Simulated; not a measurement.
# ZrO2 (P4_2/nmc): a band-gap study from PBE to G0W0 at the band limit, part 2 of 2

The study climbs from cheap functionals to G0W0 on ZrO2 (P4_2/nmc) and then asks what each convergence step is worth.

Density functionals, hybrids, G0W0, plane waves, PAW. Known limits of the many-body steps: not at the basis limit; no spin-orbit coupling.

So far. Step 8 (G0W0, 6×6×4 mesh, 674 empty bands, screening to 270 eV …): Against the run with 6×6×4 mesh, 398 empty bands, screening to 190 eV, hard PAW files, the gap moves by +0.09 eV. Step 9 (G0W0, 6×6×4 mesh, 1126 empty bands, screening to 380 …): Against the run with 6×6×4 mesh, 674 empty bands, screening to 270 eV, hard PAW files, the gap moves by +0.07 eV.

In doubt: masses and optical values from hybrid runs of this build are listed as unsure (steps 11, 12), which bears on the screening that GW takes from such a start.

## (9) G0W0, 6×6×4 mesh, 1126 empty bands, screening to 380 eV, hard PAW files (continued)

The parts of the quasiparticle energy at the two band edges (eV; QP = start + Σx + Σc − Vxc):

```tsv
run	edge	start	Σx	Σc	Vxc	Z	QP
199 bands	valence top	11.19	-26.18	4.53	-21.26	0.76	10.80
199 bands	conduction bottom	15.24	-10.59	-5.33	-16.94	0.80	16.26
422 bands	valence top	11.21	-26.44	4.37	-21.34	0.76	10.48
422 bands	conduction bottom	15.24	-10.59	-5.52	-16.94	0.80	16.07
698 bands	valence top	11.21	-26.44	4.18	-21.34	0.75	10.30
698 bands	conduction bottom	15.24	-10.59	-5.61	-16.94	0.80	15.98
1150 bands	valence top	11.21	-26.44	4.05	-21.34	0.75	10.16
1150 bands	conduction bottom	15.24	-10.59	-5.68	-16.94	0.80	15.91
```

 Where G0W0 reorders the edges (199 bands), the two states listed lie further apart at the start than the starting gap.

## (10) G0W0@PBE, 8×8×6 mesh, 175 empty bands, screening to 110 eV, hard PAW files

A second mesh at equal bands and cutoff isolates the sampling error. Bands and cutoff differ from the step before, so it is read against an earlier run that matches them.

Input file input.yaml:

```yaml
crystal:
  lattice:
    - [3.5961, 0.0, 0.0]
    - [0.0, 3.5961, 0.0]
    - [0.0, 0.0, 5.177]
  atoms:
    - { symbol: Zr, position: [0.0, 0.0, 0.0] }
    - { symbol: Zr, position: [0.5, 0.5, 0.5] }
    - { symbol: O, position: [0.0, 0.5, 0.203] }
    - { symbol: O, position: [0.0, 0.5, 0.703] }
    - { symbol: O, position: [0.5, 0.0, 0.297] }
    - { symbol: O, position: [0.5, 0.0, 0.797] }
kpoints:
  mp_grid: { grid: [8, 8, 6] }
hamiltonian:
  xc: pbe
  pseudopotentials: { kind: paw, source: dft }
scf:
  occupations: { method: fixed }
gw:
  n_empty_bands: 175
  ecut_chi: 110.0
  qp_bands: [v2, c2]
  qp_kpoints: band_edges
  screening: { model: contour_deformation }
```

Started as:

```console
> dft run input.yaml --threads 4 --pin off --max-ram 138240MiB --backend cuda --events-out ev --progress --plain --runs-dir out --devices 1 --max-vram 26GiB
```

It took 3.2 min on 1 × NVIDIA H100 80GB HBM3 (shared by 3 runs) with 4 threads of AMD EPYC 7R13 (Zen 3), shared host; peak memory 2.4 GiB.

Numbers from this step:

| Property | Result |
| --- | --- |
| bands summed | 199 |
| RPA ε∞ on this mesh (eigenvalues) | 4.960, 5.552, 5.552 |
| plane waves in the screening matrix | 173 |
| G0W0 gap on the mesh | 5.448 eV |
| k of the valence top | 0.125, 0.25, 0 |
| k of the conduction bottom | 0, 0, 0 |
| starting gap on the mesh | 4.019 eV |
| least direct G0W0 gap on the computed points | 5.569 eV |

Against the run with 6×6×4 mesh, 175 empty bands, screening to 110 eV, hard PAW files, the gap moves by −0.009 eV. A band edge is found at another k point on this mesh.

## (11) G0W0@HSE06, 6×6×4 mesh, 398 empty bands, screening to 190 eV, hard PAW files

One-shot GW remembers its start. Another functional's orbitals and levels show by how much. Bands and cutoff differ from the step before, so it is read against an earlier run that matches them.

This step: G0W0 on HSE06, plane waves, PAW.

Edit input.yaml of step 10 so:

```diff
@@ -13,5 +13,5 @@
 kpoints:
-  mp_grid: { grid: [8, 8, 6] }
+  mp_grid: { grid: [6, 6, 4] }
 hamiltonian:
-  xc: pbe
+  xc: hse06
   pseudopotentials: { kind: paw, source: dft }
@@ -20,4 +20,4 @@
 gw:
-  n_empty_bands: 175
-  ecut_chi: 110.0
+  n_empty_bands: 398
+  ecut_chi: 190.0
   qp_bands: [v2, c2]
```

Elapsed: 3.6 min, on 1 × NVIDIA H100 80GB HBM3 (shared by 3 runs) with 4 threads; peak memory 3.7 GiB.

Numbers from this step:

| Item | Value |
| --- | --- |
| bands summed | 422 |
| RPA ε∞ on this mesh (eigenvalues) | 3.961, 4.297, 4.297 |
| plane waves in the screening matrix | 379 |
| G0W0 gap on the mesh | 6.202 eV |
| k of the valence top | -0.5, -0.5, -0.5 |
| k of the conduction bottom | 0, 0, 0 |
| starting gap on the mesh | 5.674 eV |
| least direct G0W0 gap on the computed points | 6.321 eV |

Against the run with 6×6×4 mesh, 398 empty bands, screening to 190 eV, hard PAW files on PBE, the gap moves by +0.61 eV, while the start moved by +1.65 eV.

## (12) G0W0@PBE0, 6×6×4 mesh, 398 empty bands, screening to 190 eV, hard PAW files

This step: G0W0 on PBE0, plane waves, PAW.

Edit input.yaml of step 11 so:

```diff
@@ -15,3 +15,3 @@
 hamiltonian:
-  xc: hse06
+  xc: pbe0
   pseudopotentials: { kind: paw, source: dft }
```

Elapsed: 3.2 min, on 1 × NVIDIA H100 80GB HBM3 (shared by 3 runs) with 4 threads; peak memory 3.6 GiB.

This step gave:

```yaml
bands_summed: 422
rpa_eps_infinity_on_this_mesh_eigenvalues: 3.762, 4.062, 4.062
plane_waves_in_the_screening_matrix: 379
g0w0_gap_on_the_mesh: 6.426 eV
k_of_the_valence_top: -0.5, -0.5, -0.5
k_of_the_conduction_bottom: 0, 0, 0
starting_gap_on_the_mesh: 6.431 eV
least_direct_g0w0_gap_on_the_computed_points: 6.549 eV
```

Against the run with 6×6×4 mesh, 398 empty bands, screening to 190 eV, hard PAW files on HSE06, the gap moves by +0.22 eV, while the start moved by +0.76 eV.

## (13) The ladder

Times are wall times on 1 × NVIDIA H100 80GB HBM3 (shared by 3 runs) with 4 threads of AMD EPYC 7R13 (Zen 3), shared host, good to a factor of about two. G0W0 rows are gaps on the mesh, lowered by the amount that the mesh misses the start's edges, a rough step that assumes the same correction there.

```tsv
level	gap (eV)	least direct gap (eV)	time
PBE	4.02	4.13	3.4 s
PBE+SOC	4.02	4.12	11 s
HSE06	5.68	5.78	11 s
HSE06+SOC	5.68	5.77	38 s
G0W0@PBE (175 empty bands, hard PAW)	5.45	-	40 s
G0W0@PBE (398 empty bands, hard PAW)	5.58	-	85 s
G0W0@PBE (674 empty bands, hard PAW)	5.68	-	2.5 min
G0W0@PBE (1126 empty bands, hard PAW)	5.74	-	6.4 min
G0W0@PBE (175 empty bands, 8×8×6, hard PAW)	5.45	-	3.2 min
G0W0@HSE06 (398 empty bands, hard PAW)	6.20	-	3.6 min
G0W0@PBE0 (398 empty bands, hard PAW)	6.43	-	3.2 min
```

## (14) Adding up the best estimate

```tsv
term	eV	running total (eV)
G0W0 on the mesh, top rung	5.752	5.752
to the limit, by a line in one over the bands through the two top rungs	+0.105	5.857
band edges off the mesh (read on other files, so rough)	−0.008	5.849
spin-orbit change, from PBE	−0.001	5.848
```

Changes that are not added in, each against a run with equal bands and cutoff:

```tsv
change	eV
start HSE06	+0.61
start PBE0	+0.83
```

## (15) Summary of results

| Quantity | Value |
| --- | --- |
| PBE gap | 4.02 eV, indirect |
| HSE06 | 5.68 eV |
| G0W0, top rung on the mesh | 5.75 eV |
| best estimate, G0W0@PBE with spin-orbit change | 5.85 eV |
| GW settings of the top rung | 6×6×4 mesh, 1126 empty bands, screening to 380 eV, hard PAW files |
| known limits | one-shot GW, static lattice |

In words: The best estimate for G0W0@PBE is 5.85 eV, indirect by PBE+SOC, against 4.02 eV at the start (both with spin-orbit coupling). The pair of rungs below gives a limit −0.03 eV away. Of the changes left open the largest, +0.83 eV, comes from starting at PBE0. Among the functionals HSE06 comes nearest: −0.17 eV from the estimate. All runs took 22 min, 95 % of it in G0W0.

[Paths, hosts, dates, memory and timing lines, banners, echoed tables and standing remarks are left out of the program output.]

[Logs are printed without paths, hosts, clocks, repeated set-up lines and the standing remarks that a program may print on its own settings, such as how far it seeks lower states.]

[Runs of the session that timed out or met a known fault of the program may be left out.]

[Cells called generated may have been cut or substituted from an entry of the Crystallography Open Database or the Materials Project.]

[Hosts, paths, dates, database ids (printed as entryN), source tags and the programs' standing remarks are cut or masked in the printed files.]
